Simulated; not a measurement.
# Ca_B in BP (F-43m), charge 0, part 2 of 2

Aim: the structure, spin and electronic states of Ca_B in BP (F-43m) with charge 0. The model is a cell of 64 host atoms with 1 B taken out and 1 Ca put in.

Plane-wave PAW DFT, LDA; relaxation and single points of a defect supercell.

So far: The structure; Geometry, LDA.

### Step 3. Single point on the relaxed structure

Level of this step: plane-wave PAW DFT, LDA; single point of a neutral defect supercell on the structure relaxed with LDA.

The relaxed structure is kept and the sampling changed to a 2×2×2 shifted mesh. This run also reports how far each state near the gap is spread, and the spin density at the nuclei.

The sampling is now a 2×2×2 shifted mesh.

q0_M1.point/input.yaml reads:

```yaml
crystal:
  checkpoint: "../q0_M1.relax_smeared.run"
  host: checkpoint
basis:
  ecutwfc: 420
  xc_grid: 2
hamiltonian:
  xc: lda
kpoints:
  mp_grid: { grid: [2, 2, 2], shift: [0.5, 0.5, 0.5] }
magnetization:
  spin_polarized: true
  initial_magnetization: 1
  spin_locking: { lock_magnetization: hard }
scf:
  occupations: { method: fermi_dirac, width: 0.01 }
  max_iter: 100
output:
  forces: true
  eigenvalues: true
  charged_corrections:
    epsilon: 9.31
    static_epsilon: 9.42
    defect_position: [0.5, 0.5, 0.5]
  eigenstates: { localisation: true }
  populations: true
  efg: {}
  band_densities: [{ bands: [v1, v1] }, { bands: [c1, c1] }]
  write_density: true
  write_potential: true
  volumetric_format: npy
  elf: true
checkpoint:
  write: "../q0_M1.point.run"
  compress: false
  write_wavefunctions: false
  write_every: 100000
```

Run with:

```bash
> dft run input.yaml --threads 4 --pin off --max-ram 9420MiB --backend cpu --events-out ev --progress --plain --runs-dir out
```

Numbers of over 12 decimals in the logs are rounded to 6 here.

Log:

```text
[...]
crystal.checkpoint: the structure is that of <dir>, a `relax` run, at its step 15: its result, under lda at a charge of 0 e; 64 atoms read, 0 with a starting moment; no density is read with it (checkpoint.read); crystal.structure_sha256 for this input is
[...]
Crystal: 64 atoms, lattice volume = 724.535 Å³
Basis set: ecut = 420 eV, 14147 PW (Γ), exchange–correlation on 128×128×128 points (8 copies of the dense FFT grid, shifted against one another)
Bands: 196, of which v1, the nominal top of the filled ones, is band 132 counted from 1 (131 counted from 0)
Symmetry: 1 space group operations
[...]
k-points: 4 of 8 (time reversal used)
[...]
Starting moments: Σ|m| = 1 μB on 64 of 64 sites
[...]
SCF iter   1: F=—  HF=-29700.709672 eV  |F-HF|=—  |Δ(HF+E_count)|=         —  Δρ=4.91e-2 (↑4.91e-2 ↓4.82e-2)  dr2=1.04e2  dr2_m=2.71e-2  M=1.000 μB ∫|m|=1.001 μB  β_m=0.30  ethr=3.10e-3  ⟨swp⟩=11.8  Hψ=9527  notcnv=0  defer=130
[...]
spin=Collinear: Resta preconditioning applied to the charge; magnetization (m = ρ↑ − ρ↓) channel mixes plain (no charge-response kernel on spin).
SCF iter   2: F=—  HF=-29681.692648 eV  |F-HF|=—  |Δ(HF+E_count)|=    1.90e1  Δρ=3.14e-2 (↑3.14e-2 ↓3.12e-2)  dr2=3.42e1  dr2_m=1.77e-2  M=1.000 μB ∫|m|=1.001 μB  β_m=0.50  ethr=3.10e-3  ⟨swp⟩=3.0  Hψ=2976  notcnv=0  defer=458
[...]
SCF iter  10: F=-29669.617927 eV  HF=-29669.617927 eV  |F-HF|=8.27e-9  |Δ(HF+E_count)|=   2.96e-8  Δρ=6.30e-7 (↑6.02e-7 ↓6.30e-7)  dr2=1.59e-8  dr2_m=6.13e-11  M=1.000 μB ∫|m|=1.020 μB  ethr=3.80e-11  ⟨swp⟩=20.5  Hψ=13703  notcnv=0
SCF 1 converged in 10 iterations: F = -29669.617927 eV  dr2 = 1.59e-8
[...]
SCF converged after 10 iterations
Stability checked in part: among states of this total moment the steps that led to this state did not find it unstable. No probe was made; neither looks for a lower state of another moment (fixed_total_moment; see scf.lower_state_search)
Magnetization: 1.0000 μB (132.0000 up, 131.0000 down)
Absolute magnetization: 1.0212 μB (∫|ρ↑−ρ↓|, with the PAW one-centre terms)
[...]
Per-site moments (μB) at R_I (Å): [(0.00176462, 0.803224), (0.000142318, 0.796753), (0.00141928, 0.800144), [... 61 left out ...]
Free energy (F): -29669.617927 eV
[...]
Internal energy: -29669.617925 eV  (E = F + TS)
E sigma→0 (E₀):  -29669.617926 eV
Entropy (-TS):   -0.000001 eV (-0.000 meV/atom)
Fermi energy:    10.173960 (↑ 10.716432, ↓ 10.014179) eV
[...]
--- Forces (eV/Å), atoms counted from 1 ---
  atom   1  B      0.04993074     0.00062156    -0.00084717
  atom   2  B      0.13165425     0.02643796    -0.02711367
  [... 5 atoms left out ...]
  atom   8  P     -0.07279119     0.07100017    -0.06622575
  [... 18 atoms left out ...]
  atom  27  B      0.04320622     0.07171958    -0.05293005
  atom  28  B      0.04336326     0.05275029    -0.07120286
  [... 2 atoms left out ...]
  atom  31  P     -0.02529096    -0.19179967     0.19278518
  [... 2 atoms left out ...]
  atom  34  B      0.05978484     0.00203173    -0.00440261
  [... 11 atoms left out ...]
  atom  46  P     -0.06459348    -0.09147161    -0.11489475
  [... 6 atoms left out ...]
  atom  53  P     -0.06601941     0.11506005     0.08842310
  [... 3 atoms left out ...]
  atom  57  Ca     0.23850905     0.09964158    -0.09706235
  [... 1 atom left out ...]
  atom  59  B      0.09345769     0.13123778    -0.08010593
  atom  60  B      0.09292358     0.08009535    -0.12970009
  [... 4 atoms left out ...]
  max |Σ_I F_I| component: 5.64e-5 eV/Å
--- PAW observables at the nuclei: V_zz in 10²¹ V/m², potentials from the cell's mean, atoms counted from 1 ---
  [... 14 lines on atoms farther from the defect left out ...]
  atom   8  P  V_zz =    -8.071866   η = 0.2631   by run symmetry: allowed
            electrostatic potential = -1497.830907 V   contact ρ = 15875.567596 e/Å³   contact ρ_s (e/Å³): all electrons +0.065158, valence +0.070997
  [... 36 lines on atoms farther from the defect left out ...]
  atom  27  B  V_zz =    -0.184858   η = 0.4590   by run symmetry: allowed
[...]
atom  28  B  V_zz =    -0.184761   η = 0.4586   by run symmetry: allowed
[...]
atom  31  P  V_zz =    -8.005727   η = 0.0213   by run symmetry: allowed
[...]
atom  34  B  V_zz =    -0.202404   η = 0.9578   by run symmetry: allowed
[...]
atom  46  P  V_zz =    -5.591038   η = 0.3660   by run symmetry: allowed
[...]
atom  53  P  V_zz =    -5.599905   η = 0.3633   by run symmetry: allowed
[...]
atom  57  Ca V_zz =    -1.746663   η = 0.7560   by run symmetry: allowed
[...]
atom  59  B  V_zz =    -0.214177   η = 0.7402   by run symmetry: allowed
[...]
atom  60  B  V_zz =    -0.214571   η = 0.7452   by run symmetry: allowed
[...]
--- Band table (eV; the first three rows and the last of 8) ---
[...]
[... further k-points left out ...]
--- Löwdin populations: 64 sites ---
  site symbol       q [e]    m [muB]
     0      B      3.7075     0.0028
     1      B      3.6965     0.0004
  [... 5 atoms left out ...]
     7      P      4.7252     0.0752
  [... 18 atoms left out ...]
    26      B      3.6985     0.0062
    27      B      3.6985     0.0062
  [... 2 atoms left out ...]
    30      P      4.7658     0.0036
  [... 2 atoms left out ...]
    33      B      3.7463     0.0051
  [... 11 atoms left out ...]
    45      P      4.6023     0.2044
  [... 6 atoms left out ...]
    52      P      4.6021     0.2039
  [... 3 atoms left out ...]
    56     Ca      8.2692     0.0064
  [... 1 atom left out ...]
    58      B      3.7426     0.0097
    59      B      3.7427     0.0098
  [... 4 atoms left out ...]
  spilling = 0.009662 (of n_electrons = 263.000000)
--- Band densities, each state counted as filled ---
  window                                       electrons  max residual (eV)  cut levels
  bands: [v1, v1]                    1.000000 + 1.000000             3.0e-4           0
  bands: [c1, c1]                    1.000000 + 1.000000             4.4e-4           0
```

Run time: 2.9 min. Hardware: 4 threads of Arm Neoverse N1, shared host; peak memory 3 GiB.

In the SCF lines HF is the Harris–Foulkes energy and dr2 the Hartree energy of the density residual, in eV; the loop may stop once dr2 is under the threshold and the program's other checks hold. Hψ counts applications of the Hamiltonian.

Under LDA at a 2×2×2 shifted mesh the largest force component on this structure is 0.35 eV/Å, so it isn't at rest in these settings.

From eigenstates.tsv, first k-point; energies on the run's zero. The participation number counts the atoms that a state is spread over, of 64; bands count from 0.

| spin | band | energy (eV) | occupation | participation | largest share on | share |
| --- | --- | --- | --- | --- | --- | --- |
| down | 125 | 8.569 | 1.00 | 52.1 | B33 | 0.03 |
| down | 126 | 8.749 | 1.00 | 20.5 | P31 | 0.18 |
| down | 127 | 9.025 | 1.00 | 43.6 | P46 | 0.07 |
| down | 128 | 9.091 | 1.00 | 57.7 | B9 | 0.03 |
| down | 129 | 9.428 | 1.00 | 7.6 | P8 | 0.33 |
| down | 130 | 9.704 | 1.00 | 22.3 | P31 | 0.13 |
| down | 131 | 10.376 | 0.00 | 15.4 | P46 | 0.16 |
| down | 132 | 11.247 | 0.00 | 59.6 | B2 | 0.03 |
| down | 133 | 11.325 | 0.00 | 61.5 | B35 | 0.02 |
| down | 134 | 11.547 | 0.00 | 57.6 | P5 | 0.03 |
| down | 135 | 11.873 | 0.00 | 57.1 | Ca57 | 0.04 |
| up | 126 | 8.707 | 1.00 | 21.2 | P31 | 0.17 |
| up | 127 | 8.967 | 1.00 | 43.2 | P46 | 0.06 |
| up | 128 | 9.067 | 1.00 | 57.1 | B9 | 0.03 |
| up | 129 | 9.354 | 1.00 | 7.9 | P8 | 0.33 |
| up | 130 | 9.639 | 1.00 | 21.6 | P31 | 0.15 |
| up | 131 | 10.219 | 1.00 | 15.8 | P46 | 0.15 |
| up | 132 | 11.230 | 0.00 | 59.3 | B2 | 0.03 |
| up | 133 | 11.311 | 0.00 | 61.5 | B35 | 0.02 |
| up | 134 | 11.530 | 0.00 | 57.6 | P5 | 0.03 |
| up | 135 | 11.852 | 0.00 | 54.4 | P53 | 0.04 |
| up | 136 | 11.855 | 0.00 | 56.6 | Ca57 | 0.04 |

Valence electrons by atom (Löwdin), nearest atoms first, with the excess over far atoms of the same element, which can also hold differences between inequivalent host sites (the log counts sites from 0):

| atom | distance from the centre (Å) | electrons | excess |
| --- | --- | --- | --- |
| Ca57 | 0.73 | 8.269 | - |
| P31 | 1.98 | 4.766 | 0.562 |
| P8 | 2.26 | 4.725 | 0.521 |
| P46 | 2.69 | 4.602 | 0.398 |
| P53 | 2.70 | 4.602 | 0.398 |
| B34 | 3.18 | 3.746 | 0.024 |
| B27 | 3.18 | 3.698 | -0.024 |
| B28 | 3.19 | 3.699 | -0.024 |

The largest moments in the atoms' spheres: P46 0.06, P53 0.06, Ca57 0.03, B33 0.03, P8 0.02, B9 0.02 μB.

Contact couplings A = (2/3) μ0 ge μB gN μN ρs / (2S h), for each element's most abundant magnetic isotope:

| atom | isotope | distance from the centre (Å) | contact spin density (e/Å³) | A (MHz) |
| --- | --- | --- | --- | --- |
| P53 | 31P | 2.70 | 0.678 | 181.9 |
| P46 | 31P | 2.69 | 0.673 | 180.5 |
| P48 | 31P | 4.92 | 0.203 | 54.6 |
| P56 | 31P | 4.92 | 0.203 | 54.5 |
| P55 | 31P | 4.95 | 0.163 | 43.8 |
| P47 | 31P | 4.94 | 0.163 | 43.8 |
| P45 | 31P | 4.93 | 0.117 | 31.3 |
| P54 | 31P | 4.93 | 0.116 | 31.1 |
| P8 | 31P | 2.26 | 0.0652 | 17.5 |
| B33 | 11B | 6.35 | 0.0526 | 11.2 |

Spin density in the ac plane at fractional y = 0.500, through the centre, with atoms of B and Ca within 0.45 Å of it.

Ten even steps from '_' (-0.07 × 1e-2 e/Å³) to '@' (2.11 × 1e-2 e/Å³), each cell a mean:
```
--::..______________________________________::++##
==::..________________________________....__..--++
......______________________________..::--..____..
____________....____________________::==++--..____
__________......____________________::++++--..____
__________..__________________________::::..______
__________..______________________________________
____________________________......________________
____________________________........______________
____________________________........______________
______________________________::::..______________
__________________________..::##++..______________
________________..........++****++..______________
________________..::--::--@@@@::....______________
________________..::--::::====......______________
__________________..::..______......______________
____________....__________________________________
________......::..______________________..________
______..::--......__________________........______
______..::::......__________________..::::::..____
....____........____________________....::..______
::::..________________________________....______..
++==::______________________________________..::--
::--::..____________________________________::====
```
Columns run along a (9.0 Å), rows up along c (9.0 Å). Atoms in or near the plane, at fractional coordinates: B at (0.00, 0.00), B at (0.24, 0.24), B at (0.00, 0.50), B at (0.25, 0.75), B at (0.50, 0.00), B at (0.75, 0.24), Ca at (0.57, 0.47), B at (0.75, 0.75).

Electrostatic potential energy in the ac plane at fractional y = 0.500, through the centre, with atoms of B and Ca within 0.45 Å of it. With pseudopotentials it is smooth inside the atoms' cores, unlike the true potential.

Ten even steps from '0' (-47 eV) to '9' (12 eV), each cell a mean:
```
0489999999840279999999972
6899999999986789999999987
9999999999999999999999999
9999988899999999988889999
9999853589999999973369999
9999710279999999840048999
9999820389999999961169999
9999876799999999987789999
9999999999999999999999999
8899999999999988999999998
3689999999998656899999974
0389999999996202689999960
1489999999985100589999972
6899999999996312689999987
9999999999998766899999899
9999998999999989999899999
9999854699999999975479999
9999600389999999950048999
9999710489999999951058999
9999866799999999986589999
9999999999999999999999999
8899999999988899999999998
3689999999863489999999985
0389999999820069999999961
```
Columns run along a (9.0 Å; values clipped at the 3rd and 97th percentile), rows up along c (9.0 Å). Atoms in or near the plane, at fractional coordinates: B at (0.00, 0.00), B at (0.24, 0.24), B at (0.00, 0.50), B at (0.25, 0.75), B at (0.50, 0.00), B at (0.75, 0.24), Ca at (0.57, 0.47), B at (0.75, 0.75).

Valence density in the ac plane at fractional y = 0.500, through the centre, with atoms of B and Ca within 0.45 Å of it. It is the smooth field of the valence electrons, not physical close to the nuclei.

Ten steps, logarithmic in the rise over the least value, from '_' (0.1 e/Å³) to '@' (5.7 e/Å³), each cell a mean:
```
++++==--::____..::--==++++++++--::..____..::==++++
++++==--::::..::::--====++++==----::....::--====++
--==----------------------------------------======
::::----==========----::::::::--============----::
....::--==++++++==--::..__....--==++++++++==--::..
__..::--++++==++==--::______..::==++====++==--..__
__..::--==++++++==--::..______::--++++++++==--..__
..::----==++++====--::::..____..--====++====--::..
----------------------::........::::--------------
======----::::::--------::::--::::....::::--======
++++==--::..__..::::::::==**##**==..__....--==++++
==++==--..______....::--**%%@@%%**--____..::==++++
++++==--::______....::--**@@@@@@##--____..::==++++
++====--::......::::::--++%%@@%%**--....::--====++
--------------------::::--++**++--::::--------==--
::::----========----::......::::----========----::
__..::--==++++++==--::______..::--==++++++==--::..
__..::--++++==++==--..______..::==++++==++==--..__
__..::==++++++++==--::..____..--==++++++++==--..__
..::--====++++++==--::::....::--====++++++==--::..
------==========----------------============------
======----::::::----============--::::::::----====
++++==--::......::--==++++++++==::........::====++
==++==--..______::--==++==++++--::..____..::==++++
```
Columns run along a (9.0 Å), rows up along c (9.0 Å). Atoms in or near the plane, at fractional coordinates: B at (0.00, 0.00), B at (0.24, 0.24), B at (0.00, 0.50), B at (0.25, 0.75), B at (0.50, 0.00), B at (0.75, 0.24), Ca at (0.57, 0.47), B at (0.75, 0.75).

From the caveats of place-levels on the LDA run of this state at a 2×2×2 shifted mesh, each cut to its opening words:

- charge 0 (1 μB): its displacements don't fall off away from the defect: farther atoms stand 0.026 Å off the host's places
- charge 0 (1 μB): its moments are held at its close (magnetization.spin_locking), by a field of 0.045 eV a Bohr magneton, and its energy and levels are of the state that this [...]

### Step 4. Outcome

```
charge                                                                 : 0
total moment                                                           : 1.00 μB, locked in the input
energy gained in the first finished relaxation of this state as set up : 12.31 eV, from the randomly displaced start
largest displacement from the ideal sites                              : 0.76 Å
neighbours of Ca57                                                     : P 2.44, P 2.44, P 2.46, B 2.64, B 2.64, P 2.65 Å
move of Ca57 off its site                                              : 0.73 Å
states at the filling edge                                             : highest filled above lowest empty
```

At charge 0 the cell relaxes by 12.31 eV from its start (a figure that depends in part on that start) in its first finished relaxation; after the last one (LDA) atoms stand up to 0.76 Å from the ideal sites. place-levels (LDA) holds charge 0 at 1 μB. The energy fell by 12.311 eV from the randomly displaced start; against the sites as typed, P53 ends farthest off, by 0.76 Å, once the mean shift is taken out. Ca57 ends 0.73 Å from where it was put, so the defect's name tells the start alone. Under LDA at a 2×2×2 shifted mesh, the highest filled level lies above the lowest empty one, over k-points or spin channels, under a smearing of 0.01 eV. Under LDA the spin or a carrier reads as spread out; as far as it is, those hyperfine couplings shrink as the cell grows and aren't those of a centre alone. Keep in mind: the images are only 9.0 Å apart; LDA makes the gap too small and tends to spread out bound carriers; force components of up to 0.35 eV/Å remain in a run at the final settings.

[Logs are printed without paths, hosts, clocks, repeated set-up lines and the standing remarks that a program may print on its own settings, such as how far it seeks lower states.]

[Hosts, paths, dates, database ids (printed as entryN), source tags and the programs' standing remarks are cut or masked in the printed files.]

[A defect's name tells the site on which it was built; relaxed atoms can leave that site.]

[For some hosts the program warned that the k-mesh of the response run may be too coarse for force constants and the static dielectric constant; such warnings are not shown here.]
